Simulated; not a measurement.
# SrCl2 (Fm-3m): Sr_i (8-fold void), q = −1

One charge state (−1) of a self-interstitial in SrCl2 (Fm-3m), run in a cell of 54 host atoms with 1 Sr put in.

Method: plane-wave PAW DFT, PBEsol; relaxation and single points of a defect supercell at fixed charge in a uniform background.

### Step 1. The structure

The cell holds 55 atoms: 19 Sr and 36 Cl. Cell: a = 9.769 Å, b = 14.653 Å, c = 14.653 Å, α = 60.0°, β = 60.0°, γ = 60.0°. It derives from SrCl2 (space group Fm-3m). Nearest the centre at fractional (0.250, 0.833, 0.167): Sr55 at 0.00 Å, Cl11 at 2.99 Å, Cl24 at 2.99 Å, Cl20 at 2.99 Å, Cl48 at 2.99 Å, Cl21 at 2.99 Å, Cl47 at 2.99 Å, Cl3 at 2.99 Å. The cell carries charge −1.

Known beforehand: the electronic dielectric constant, 3.02, and the static one, 7.80, from a response run on this crystal (DFPT, PBEsol) at that run's own cell.

The cell's shortest repeat is 9.8 Å.

The total moment is held at 1 μB.

### Step 2. Relaxing the atoms, PBEsol

Random displacements of about 0.05 Å break the site symmetry at the start, so that the relaxation can reach a distorted minimum if there is one. Forces are taken at one point at (¼, ¼, ¼). The cell holds 1 electron more than the neutral one, with a uniform background that keeps it neutral on the whole. The electron count is odd, so at least one spin is unpaired; this run locks the moment at 1 μB.

qm1_M1.relax/input.yaml

```yaml
crystal:
  lattice:
    - [0.0, 6.90765922, 6.90765922]
    - [10.36148883, 0.0, 10.36148883]
    - [10.36148883, 10.36148883, 0.0]
  atoms:
    - { symbol: Sr, position: [0.0, 0.0, 0.0] }
    - { symbol: Cl, position: [0.375, 0.25, 0.25] }
    - { symbol: Cl, position: [0.125, 0.08333333, 0.08333333] }
    - { symbol: Sr, position: [0.0, 0.0, 0.33333333] }
    - { symbol: Cl, position: [0.375, 0.25, 0.58333333] }
    - { symbol: Cl, position: [0.125, 0.08333333, 0.41666667] }
    - { symbol: Sr, position: [0.0, 0.0, 0.66666667] }
    - { symbol: Cl, position: [0.375, 0.25, 0.91666667] }
    - { symbol: Cl, position: [0.125, 0.08333333, 0.75] }
    - { symbol: Sr, position: [0.0, 0.33333333, 0.0] }
    - { symbol: Cl, position: [0.375, 0.58333333, 0.25] }
    - { symbol: Cl, position: [0.125, 0.41666667, 0.08333333] }
    - { symbol: Sr, position: [0.0, 0.33333333, 0.33333333] }
    - { symbol: Cl, position: [0.375, 0.58333333, 0.58333333] }
    - { symbol: Cl, position: [0.125, 0.41666667, 0.41666667] }
    - { symbol: Sr, position: [0.0, 0.33333333, 0.66666667] }
    - { symbol: Cl, position: [0.375, 0.58333333, 0.91666667] }
    - { symbol: Cl, position: [0.125, 0.41666667, 0.75] }
    - { symbol: Sr, position: [0.0, 0.66666667, 0.0] }
    - { symbol: Cl, position: [0.375, 0.91666667, 0.25] }
    - { symbol: Cl, position: [0.125, 0.75, 0.08333333] }
    - { symbol: Sr, position: [0.0, 0.66666667, 0.33333333] }
    - { symbol: Cl, position: [0.375, 0.91666667, 0.58333333] }
    - { symbol: Cl, position: [0.125, 0.75, 0.41666667] }
    - { symbol: Sr, position: [0.0, 0.66666667, 0.66666667] }
    - { symbol: Cl, position: [0.375, 0.91666667, 0.91666667] }
    - { symbol: Cl, position: [0.125, 0.75, 0.75] }
    - { symbol: Sr, position: [0.5, 0.0, 0.0] }
    - { symbol: Cl, position: [0.875, 0.25, 0.25] }
    - { symbol: Cl, position: [0.625, 0.08333333, 0.08333333] }
    - { symbol: Sr, position: [0.5, 0.0, 0.33333333] }
    - { symbol: Cl, position: [0.875, 0.25, 0.58333333] }
    - { symbol: Cl, position: [0.625, 0.08333333, 0.41666667] }
    - { symbol: Sr, position: [0.5, 0.0, 0.66666667] }
    - { symbol: Cl, position: [0.875, 0.25, 0.91666667] }
    - { symbol: Cl, position: [0.625, 0.08333333, 0.75] }
    - { symbol: Sr, position: [0.5, 0.33333333, 0.0] }
    - { symbol: Cl, position: [0.875, 0.58333333, 0.25] }
    - { symbol: Cl, position: [0.625, 0.41666667, 0.08333333] }
    - { symbol: Sr, position: [0.5, 0.33333333, 0.33333333] }
    - { symbol: Cl, position: [0.875, 0.58333333, 0.58333333] }
    - { symbol: Cl, position: [0.625, 0.41666667, 0.41666667] }
    - { symbol: Sr, position: [0.5, 0.33333333, 0.66666667] }
    - { symbol: Cl, position: [0.875, 0.58333333, 0.91666667] }
    - { symbol: Cl, position: [0.625, 0.41666667, 0.75] }
    - { symbol: Sr, position: [0.5, 0.66666667, 0.0] }
    - { symbol: Cl, position: [0.875, 0.91666667, 0.25] }
    - { symbol: Cl, position: [0.625, 0.75, 0.08333333] }
    - { symbol: Sr, position: [0.5, 0.66666667, 0.33333333] }
    - { symbol: Cl, position: [0.875, 0.91666667, 0.58333333] }
    - { symbol: Cl, position: [0.625, 0.75, 0.41666667] }
    - { symbol: Sr, position: [0.5, 0.66666667, 0.66666667] }
    - { symbol: Cl, position: [0.875, 0.91666667, 0.91666667] }
    - { symbol: Cl, position: [0.625, 0.75, 0.75] }
    - { symbol: Sr, position: [0.25, 0.833333, 0.166667] }
  host:
    repeats: [2, 3, 3]
    atoms:
      - { symbol: Sr, position: [0.0, 0.0, 0.0] }
      - { symbol: Cl, position: [0.75, 0.75, 0.75] }
      - { symbol: Cl, position: [0.25, 0.25, 0.25] }
total_charge: -1
basis:
  ecutwfc: 420
  xc_grid: 2
hamiltonian:
  xc: pbesol
kpoints:
  mp_grid: { grid: [1, 1, 1], shift: [0.25, 0.25, 0.25] }
magnetization:
  spin_polarized: true
  initial_magnetization: 1
  spin_locking: { lock_magnetization: hard }
scf:
  occupations: { method: fixed }
  max_iter: 60
output:
  forces: true
  charged_corrections:
    epsilon: 3.02
    static_epsilon: 7.8
    defect_position: [0.25, 0.833333, 0.166667]
relax:
  f_tol: 0.02
  max_steps: 80
  random_displacement: { amplitude: 0.05, seed: 1976 }
checkpoint:
  write: "../qm1_M1.relax.run"
  compress: false
  write_wavefunctions: true
  write_every: 100000
```

Started as:

```console
$ dft run input.yaml --threads 4 --pin off --max-ram 14131MiB --backend cpu --events-out ev --progress --plain --runs-dir out
```

Numbers of over 12 decimals in the logs are rounded to 6 here.

The log of the run:

```text
[... repeated set-up lines and file paths are left out, and long positions are rounded to six places ...]
Engine: dft, aarch64-unknown-linux-gnu
Pseudopotentials: kind: paw
Pseudopotential: Sr, paw, valence charge 10, recommended cutoff 420 eV (normal), Sr.paw
Pseudopotential: Cl, paw, valence charge 7, recommended cutoff 420 eV (normal), Cl.paw
Functional definition: PBEsol
  exchange = pbesol_x
  correlation = pbesol_c
Crystal: 55 atoms, lattice volume = 1483.219 Å³
Basis set: ecut = 420 eV, 29085 PW (Γ), exchange–correlation on 144×200×200 points (8 copies of the dense FFT grid, shifted against one another)
Bands: 277, of which v1, the nominal top of the filled ones, is band 222 counted from 1 (221 counted from 0)
Symmetry: 1 space group operations
k-points: 1
Non-local potential: Sr, projectors of the file, l = 0: 3, l = 1: 2, l = 2: 2
Non-local potential: Cl, projectors of the file, l = 0: 2, l = 1: 2, l = 2: 2
PAW form: soft (Blöchl's): semilocal exchange-correlation on the pseudo side does not see the compensation charge
PAW frozen core: Sr, regenerated for the run's functional, and the local potential with it (the file was generated under x = pbe(κ = 0.804, μ = 0.219515), c = pbe(β = 0.066725))
PAW frozen core: Cl, regenerated for the run's functional, and the local potential with it (the file was generated under x = pbe(κ = 0.804, μ = 0.219515), c = pbe(β = 0.066725))
PAW one-centre angular grid: Sr, 110 points (default); XC on 64 Gauss nodes
PAW one-centre angular grid: Cl, 110 points (default); XC on 64 Gauss nodes
Initial density: superposition of atomic densities (chi_scale 0.1, normalization cell, long waves kept (reshape's long-wave potential 0.37 eV rms))
Starting moments: Σ|m| = 1 μB on 55 of 55 sites
Initial wavefunctions: pseudopotential atomic-orbital guess
Functional: x = pbesol(κ = 0.804, μ = 0.123457), c = pbesol(β = 0.046)
SCF iter   1: F=—  HF=-104700.148640 eV  |F-HF|=—  |Δ(HF+E_count)|=         —  Δρ=2.60e-2 (↑2.60e-2 ↓2.48e-2)  dr2=1.15e2  dr2_m=7.67e-2  M=1.000 μB ∫|m|=1.025 μB  β_m=0.30  ethr=3.10e-3  ⟨swp⟩=9.0  Hψ=2731  notcnv=0  defer=98
preconditioner: auto → Resta (q_TF=auto, 2.231 Å⁻¹)  ε∞=3.9  [insulator: Δε(μ)=0.080 eV  Ē_g=9.613 eV  n_scr=280 (ndim 8)  ℏωp=16.4 eV  f_vac=0.011  ε∞_Penn≈3.9]
spin=Collinear: Resta preconditioning applied to the charge; magnetization (m = ρ↑ − ρ↓) channel mixes plain (no charge-response kernel on spin).
SCF iter   2: F=—  HF=-104678.021416 eV  |F-HF|=—  |Δ(HF+E_count)|=    2.21e1  Δρ=1.50e-2 (↑1.50e-2 ↓1.44e-2)  dr2=3.79e1  dr2_m=2.89e-2  M=1.000 μB ∫|m|=1.035 μB  β_m=0.49  ethr=3.10e-3  ⟨swp⟩=5.5  Hψ=1073  notcnv=0  defer=104
SCF iter   3: F=—  HF=-104665.871999 eV  |F-HF|=—  |Δ(HF+E_count)|=    1.21e1  Δρ=4.33e-3 (↑4.29e-3 ↓4.33e-3)  dr2=2.54e0  dr2_m=2.57e-3  M=1.000 μB ∫|m|=1.157 μB  β_m=0.69  ethr=3.10e-3  ⟨swp⟩=7.0  Hψ=1072  notcnv=0  defer=103
SCF iter   4: F=—  HF=-104665.238107 eV  |F-HF|=—  |Δ(HF+E_count)|=   6.34e-1  Δρ=1.83e-3 (↑1.73e-3 ↓1.83e-3)  dr2=4.02e-1  dr2_m=1.73e-3  M=1.000 μB ∫|m|=1.555 μB  β_m=0.77  ethr=5.73e-4  ⟨swp⟩=4.5  Hψ=1035  notcnv=0  defer=107
SCF iter   5: F=—  HF=-104665.256027 eV  |F-HF|=—  |Δ(HF+E_count)|=   1.79e-2  Δρ=6.32e-4 (↑5.90e-4 ↓6.32e-4)  dr2=7.68e-2  dr2_m=6.58e-4  M=1.000 μB ∫|m|=1.533 μB  β_m=0.80  ethr=9.09e-5  ⟨swp⟩=7.0  Hψ=1104  notcnv=0  defer=107
SCF iter   6: F=—  HF=-104665.271309 eV  |F-HF|=—  |Δ(HF+E_count)|=   1.53e-2  Δρ=3.09e-4 (↑3.06e-4 ↓3.09e-4)  dr2=7.36e-3  dr2_m=3.59e-4  M=1.000 μB ∫|m|=1.637 μB  β_m=0.90  ethr=1.73e-5  ⟨swp⟩=5.5  Hψ=695  notcnv=0  defer=107
SCF iter   7: F=—  HF=-104665.286439 eV  |F-HF|=—  |Δ(HF+E_count)|=   1.51e-2  Δρ=1.81e-4 (↑1.16e-4 ↓1.81e-4)  dr2=1.58e-3  dr2_m=1.54e-4  M=1.000 μB ∫|m|=1.691 μB  β_m=0.95  ethr=1.66e-6  ⟨swp⟩=4.5  Hψ=978  notcnv=0  defer=107
SCF iter   8: F=—  HF=-104665.290333 eV  |F-HF|=—  |Δ(HF+E_count)|=   3.89e-3  Δρ=7.16e-5 (↑6.96e-5 ↓7.16e-5)  dr2=2.72e-4  dr2_m=4.26e-5  M=1.000 μB ∫|m|=1.735 μB  β_m=0.97  ethr=3.56e-7  ⟨swp⟩=5.5  Hψ=894  notcnv=0  defer=107
SCF iter   9: F=—  HF=-104665.290823 eV  |F-HF|=—  |Δ(HF+E_count)|=   4.89e-4  Δρ=4.84e-5 (↑2.56e-5 ↓4.84e-5)  dr2=7.81e-5  dr2_m=1.35e-5  M=1.000 μB ∫|m|=1.746 μB  β_m=0.99  ethr=6.15e-8  ⟨swp⟩=5.5  Hψ=890  notcnv=0  defer=107
SCF iter  10: F=—  HF=-104665.290954 eV  |F-HF|=—  |Δ(HF+E_count)|=   1.32e-4  Δρ=1.85e-5 (↑1.57e-5 ↓1.85e-5)  dr2=2.10e-5  dr2_m=2.43e-6  M=1.000 μB ∫|m|=1.757 μB  β_m=0.99  ethr=1.76e-8  ⟨swp⟩=5.5  Hψ=1082  notcnv=0  defer=107
SCF iter  11: F=—  HF=-104665.290983 eV  |F-HF|=—  |Δ(HF+E_count)|=   2.86e-5  Δρ=7.05e-6 (↑5.65e-6 ↓7.05e-6)  dr2=4.32e-6  dr2_m=2.13e-7  M=1.000 μB ∫|m|=1.761 μB  β_m=1.00  ethr=2.26e-9  ⟨swp⟩=9.5  Hψ=1807  notcnv=0
SCF iter  12: F=-104665.290991 eV  HF=-104665.290991 eV  |F-HF|=3.73e-7  |Δ(HF+E_count)|=   7.62e-6  Δρ=2.19e-6 (↑2.19e-6 ↓2.07e-6)  dr2=8.49e-7  dr2_m=6.65e-9  M=1.000 μB ∫|m|=1.762 μB  ethr=9.75e-10  ⟨swp⟩=8.0  Hψ=1694  notcnv=0
SCF 1 converged in 12 iterations: F = -104665.290991 eV  dr2 = 8.49e-7
  greatest PAW one-centre occupation: 0.986 electrons in one spin orbital (limit 2), on the Sr atom at site 51 (counted from 0), in its partial waves of l = 0
relax step   1: F+E_penalty+E_count = -104665.29099099 eV  Δ(F+E_penalty+E_count) = +0.000e0 eV  max|allowed force component| = 9.577e-1 eV/Å  Δτ_max = 0.0000 Å  (12 SCF iters, dr2 threshold 1.00e-5 eV, accepted)
[... the SCF cycles and remarks between the steps are left out from here to the last step ...]
relax step   2: F+E_penalty+E_count = -104665.77778492 eV  Δ(F+E_penalty+E_count) = -4.868e-1 eV  max|allowed force component| = 4.318e-1 eV/Å  Δτ_max = 0.1980 Å  (8 SCF iters, dr2 threshold 5.73e-5 eV, accepted)
relax step   3: F+E_penalty+E_count = -104665.83271976 eV  Δ(F+E_penalty+E_count) = -5.493e-2 eV  max|allowed force component| = 7.865e-2 eV/Å  Δτ_max = 0.0677 Å  (10 SCF iters, dr2 threshold 1.17e-5 eV, accepted)
relax step   4: F+E_penalty+E_count = -104665.84004669 eV  Δ(F+E_penalty+E_count) = -7.327e-3 eV  max|allowed force component| = 2.503e-2 eV/Å  Δτ_max = 0.0300 Å  (12 SCF iters, accepted)
SCF iter   1: F=—  HF=-104665.841172 eV  |F-HF|=—  |Δ(HF+E_count)|=         —  Δρ=1.20e-4 (↑1.20e-4 ↓1.17e-4)  dr2=1.47e-3  dr2_m=2.26e-6  M=1.000 μB ∫|m|=1.370 μB  β_m=0.30  ethr=3.05e-6  ⟨swp⟩=6.0  Hψ=992  notcnv=0  defer=107
SCF iter   2: F=—  HF=-104665.840974 eV  |F-HF|=—  |Δ(HF+E_count)|=   1.98e-4  Δρ=7.84e-5 (↑7.84e-5 ↓7.64e-5)  dr2=5.91e-4  dr2_m=1.14e-6  M=1.000 μB ∫|m|=1.370 μB  β_m=0.55  ethr=3.31e-7  ⟨swp⟩=2.0  Hψ=837  notcnv=0  defer=106
SCF iter   3: F=—  HF=-104665.840793 eV  |F-HF|=—  |Δ(HF+E_count)|=   1.81e-4  Δρ=1.78e-5 (↑1.78e-5 ↓1.70e-5)  dr2=1.62e-5  dr2_m=5.36e-8  M=1.000 μB ∫|m|=1.369 μB  β_m=0.60  ethr=1.33e-7  ⟨swp⟩=2.0  Hψ=863  notcnv=0  defer=106
SCF iter   4: F=—  HF=-104665.841093 eV  |F-HF|=—  |Δ(HF+E_count)|=   2.99e-4  Δρ=6.48e-6 (↑6.48e-6 ↓6.18e-6)  dr2=2.06e-6  dr2_m=7.87e-9  M=1.000 μB ∫|m|=1.369 μB  β_m=0.76  ethr=3.65e-9  ⟨swp⟩=3.0  Hψ=781  notcnv=0  defer=104
SCF iter   5: F=—  HF=-104665.841093 eV  |F-HF|=—  |Δ(HF+E_count)|=   3.00e-7  Δρ=1.18e-6 (↑1.17e-6 ↓1.18e-6)  dr2=1.19e-7  dr2_m=1.37e-9  M=1.000 μB ∫|m|=1.368 μB  β_m=0.88  ethr=4.64e-10  ⟨swp⟩=2.0  Hψ=880  notcnv=0  defer=104
iter 6 did not close the SCF: its close was put off for a magnetic moment that had not settled (scf_convergence_deferred on its scf_iter line)
SCF iter   6: F=-104665.841093 eV  HF=-104665.841093 eV  |F-HF|=9.90e-9  |Δ(HF+E_count)|=   8.88e-8  Δρ=4.43e-7 (↑3.68e-7 ↓4.43e-7)  dr2=1.65e-8  dr2_m=8.12e-10  M=1.000 μB ∫|m|=1.368 μB  β_m=0.94  ethr=2.26e-11  ⟨swp⟩=6.0  Hψ=1457  notcnv=0
iter 7 did not close the SCF: its close was put off for a magnetic moment that had not settled (scf_convergence_deferred on its scf_iter line)
SCF iter   7: F=-104665.841093 eV  HF=-104665.841093 eV  |F-HF|=3.78e-9  |Δ(HF+E_count)|=   1.92e-8  Δρ=3.63e-7 (↑1.68e-7 ↓3.63e-7)  dr2=4.83e-9  dr2_m=7.02e-10  M=1.000 μB ∫|m|=1.368 μB  β_m=0.97  ethr=3.73e-12  ⟨swp⟩=2.0  Hψ=1434  notcnv=0
iter 8 did not close the SCF: its close was put off for a magnetic moment that had not settled (scf_convergence_deferred on its scf_iter line)
SCF iter   8: F=-104665.841093 eV  HF=-104665.841093 eV  |F-HF|=1.64e-9  |Δ(HF+E_count)|=   1.12e-8  Δρ=2.97e-7 (↑1.33e-7 ↓2.97e-7)  dr2=2.59e-9  dr2_m=5.19e-10  M=1.000 μB ∫|m|=1.368 μB  β_m=0.99  ethr=1.09e-12  ⟨swp⟩=1.0  Hψ=1442  notcnv=0
SCF iter   9: F=-104665.841093 eV  HF=-104665.841093 eV  |F-HF|=1.73e-9  |Δ(HF+E_count)|=   6.58e-9  Δρ=2.63e-7 (↑1.03e-7 ↓2.63e-7)  dr2=1.48e-9  dr2_m=4.05e-10  M=1.000 μB ∫|m|=1.368 μB  ethr=1.00e-12  ⟨swp⟩=1.0  Hψ=1441  notcnv=0
SCF 5 converged in 9 iterations: F = -104665.841093 eV  dr2 = 1.48e-9
relax step   5: F+E_penalty+E_count = -104665.84109293 eV  Δ(F+E_penalty+E_count) = -1.046e-3 eV  max|allowed force component| = 6.489e-3 eV/Å  Δτ_max = 0.0069 Å  (9 SCF iters, accepted)
NSCF: frozen V_eff on 1 k-points
the band table was solved once a step of the walk had ended and its energy, with any forces and stress, was formed, with the checks that follow a solve (2889 applications of the Hamiltonian). They found nothing against the state; [...]
SCF converged after 9 iterations
Stability checked in part: among states of this total moment the steps that led to this state did not find it unstable. No probe was made; neither looks for a lower state of another moment (fixed_total_moment; see scf.lower_state_search)
Magnetization: 1.0000 μB (222.0000 up, 221.0000 down)
Absolute magnetization: 1.3668 μB (∫|ρ↑−ρ↓|, with the PAW one-centre terms)
Spin contamination: 0.0650 ħ² per cell (⟨S²⟩ above its minimum at these occupations)
Per-site moments (μB) at R_I (Å): [(0.055173, 1.212088), (0.000377751, 1.227829), (0.00375772, 1.211123), [... 52 left out ...]
Free energy (F): -104665.841093 eV
Harris-Foulkes:  -104665.841093 eV  (|F-HF|=1.73e-9)
Internal energy: -104665.841093 eV  (E = F + TS)
E sigma→0 (E₀):  -104665.841093 eV
Fermi energy:    8.750864 (↑ 8.677766, ↓ 8.750864) eV
--- Per-component energies (eV) ---
  E_band       = -2540.219785
  E_kinetic    = 10497.863677
  E_local      = -21608.392509  (includes V_loc(G=0)·N_el)
  E_nonlocal   = 4901.718813
  E_hartree    = 5923.484482
  E_xc         = -7109.502325
  E_vxc        = -7482.402527  (∫ρ·V_xc dr)
  E_paw        = -73352.376590  (= ΣΔE_a)
  E_vpaw       = -695.979489  (= ΣTr[D̂ρ^β])
  E_aug_tail   = 0.003358  (compensation charges beyond the density's cutoff)
  E_ewald      = -23924.016156
  E_core_change = 5.376157  (= ΣΔE_core)
  E_smearing   = -0.000000  (= −TS)
  E_closure    = -0.000000  (closes the sum)
  E_deformation_potential = -12.236719  (in the stress; not in F)
  Σ components = -104665.841093   (vs F -104665.841093, Δ=0.00e0)
--- Forces (eV/Å), atoms counted from 1 ---
  atom   1  Sr     0.00107699    -0.00259190    -0.00296466
  atom   2  Cl     0.00045058    -0.00002601     0.00067300
  atom   3  Cl     0.00197227    -0.00037151     0.00021063
  [... 7 atoms left out ...]
  atom  11  Cl     0.00032964    -0.00030292     0.00033756
  [... 8 atoms left out ...]
  atom  20  Cl    -0.00111045    -0.00158633    -0.00124536
  atom  21  Cl     0.00231575     0.00323711     0.00002754
  [... 2 atoms left out ...]
  atom  24  Cl    -0.00127194    -0.00007127    -0.00123616
  [... 1 atom left out ...]
  atom  26  Cl    -0.00201237     0.00117065     0.00116177
  [... 20 atoms left out ...]
  atom  47  Cl    -0.00008263     0.00310889    -0.00009038
  atom  48  Cl     0.00112634    -0.00123688    -0.00148327
  atom  49  Sr    -0.00105410    -0.00188986     0.00191155
  [... 5 atoms left out ...]
  atom  55  Sr     0.00137046    -0.00069565     0.00120543
  max |Σ_I F_I| component: 2.22e-6 eV/Å
--- Charged-cell corrections in eV (Makov–Payne, q = -1.000 e, ε = 7.800) ---
  F (periodic)     = -104665.841093  (uncorrected; the corrections below are reported, never added to it)
  E_corr1          = +0.226979  (monopole, q²α_M/2εL)
  F Makov-Payne    = -104665.614114  (F + E_corr1; no measured alignment; for a localised charge, not one spread in a band: unchecked)
  no potential alignment in this run, which stands beside a crystal: run the host's input off dft write-host-input, and read the two finished runs by dft place-levels (neither reads a slab, a wire or a sheet, whose cell leaves a vacuum)
--- Band table (eV) ---
  k-point 0 ↑: bands = ["-29.1217", "-29.1208", "-29.1202", "-29.1194", [... 269 left out ...] "10.9223", "10.9829", "11.0096", "11.0316"]
  k-point 0 ↓: bands = ["-29.1213", "-29.1204", "-29.1194", "-29.1186", [... 269 left out ...] "10.9421", "11.0019", "11.0234", "11.0563"]
--- Relaxed structure (5 steps of the walk, 5 accepted, 0 SCFs on fresh bases) ---
  F+E_penalty+E_count = -104665.84109293 eV   max|allowed force component| = 6.489e-3 eV/Å
  atoms:
    - { symbol: Sr, position: [-0.008904, 0.005951, -0.006464] }
    - { symbol: Cl, position: [0.375868, 0.250261, 0.249732] }
    - { symbol: Cl, position: [0.127088, 0.078441, 0.085205] }
    [... 7 atoms left out ...]
    - { symbol: Cl, position: [0.373322, 0.587647, 0.248238] }
    [... 8 atoms left out ...]
    - { symbol: Cl, position: [0.372110, 0.915353, 0.248518] }
    - { symbol: Cl, position: [0.128282, 0.750832, 0.084874] }
    [... 2 atoms left out ...]
    - { symbol: Cl, position: [0.126994, 0.751798, 0.411535] }
    [... 1 atom left out ...]
    - { symbol: Cl, position: [0.373239, 0.914419, 0.921961] }
    [... 20 atoms left out ...]
    - { symbol: Cl, position: [0.882903, 0.914736, 0.248826] }
    - { symbol: Cl, position: [0.617474, 0.751463, 0.084521] }
    - { symbol: Sr, position: [0.509404, 0.660199, 0.339880] }
    [... 5 atoms left out ...]
    - { symbol: Sr, position: [0.250189, 0.833042, 0.166737] }
```

Elapsed: 3.9 min, on 4 threads of Arm Neoverse V2, shared host; peak memory 4.2 GiB.

Step by step:

```csv
step,energy less that of the first step (eV),largest force component (eV/Å)
1,0.0000,0.9577
2,-0.4868,0.4318
3,-0.5417,0.0786
4,-0.5491,0.0250
5,-0.5501,0.0065
```

The atoms that moved most (Å, from the sites as typed, ahead of the random displacement, the mean shift of all atoms taken out):

```csv
atom,dx,dy,dz,length
Sr4,0.153,0.005,-0.005,0.153
Sr46,-0.153,-0.005,0.004,0.153
Sr49,0.003,0.131,-0.001,0.131
Sr1,-0.003,-0.130,0.002,0.130
Sr22,0.004,0.004,-0.126,0.126
Sr28,-0.004,-0.005,0.126,0.126
Sr34,0.031,0.026,-0.068,0.079
Sr25,-0.030,-0.025,0.066,0.077
```

The largest force component ends at 0.0065 eV/Å, within the tolerance of 0.02 eV/Å. The energy fell by 0.55 eV, counted from the randomly displaced start.

Neighbours of Sr55 at the end:

```csv
atom,distance (Å)
Cl26,2.929
Cl24,2.929
Cl48,2.930
Cl47,2.930
Cl21,2.935
Cl20,2.936
Cl11,2.936
Cl3,2.936
```

(Part 1 of 2 ends here.)

[Logs are printed without paths, hosts, clocks, repeated set-up lines and the standing remarks that a program may print on its own settings, such as how far it seeks lower states.]

[Hosts, paths, dates, database ids (printed as entryN), source tags and the programs' standing remarks are cut or masked in the printed files.]

[A defect's name tells the site on which it was built; relaxed atoms can leave that site.]

[For some hosts the program warned that the k-mesh of the response run may be too coarse for force constants and the static dielectric constant; such warnings are not shown here.]
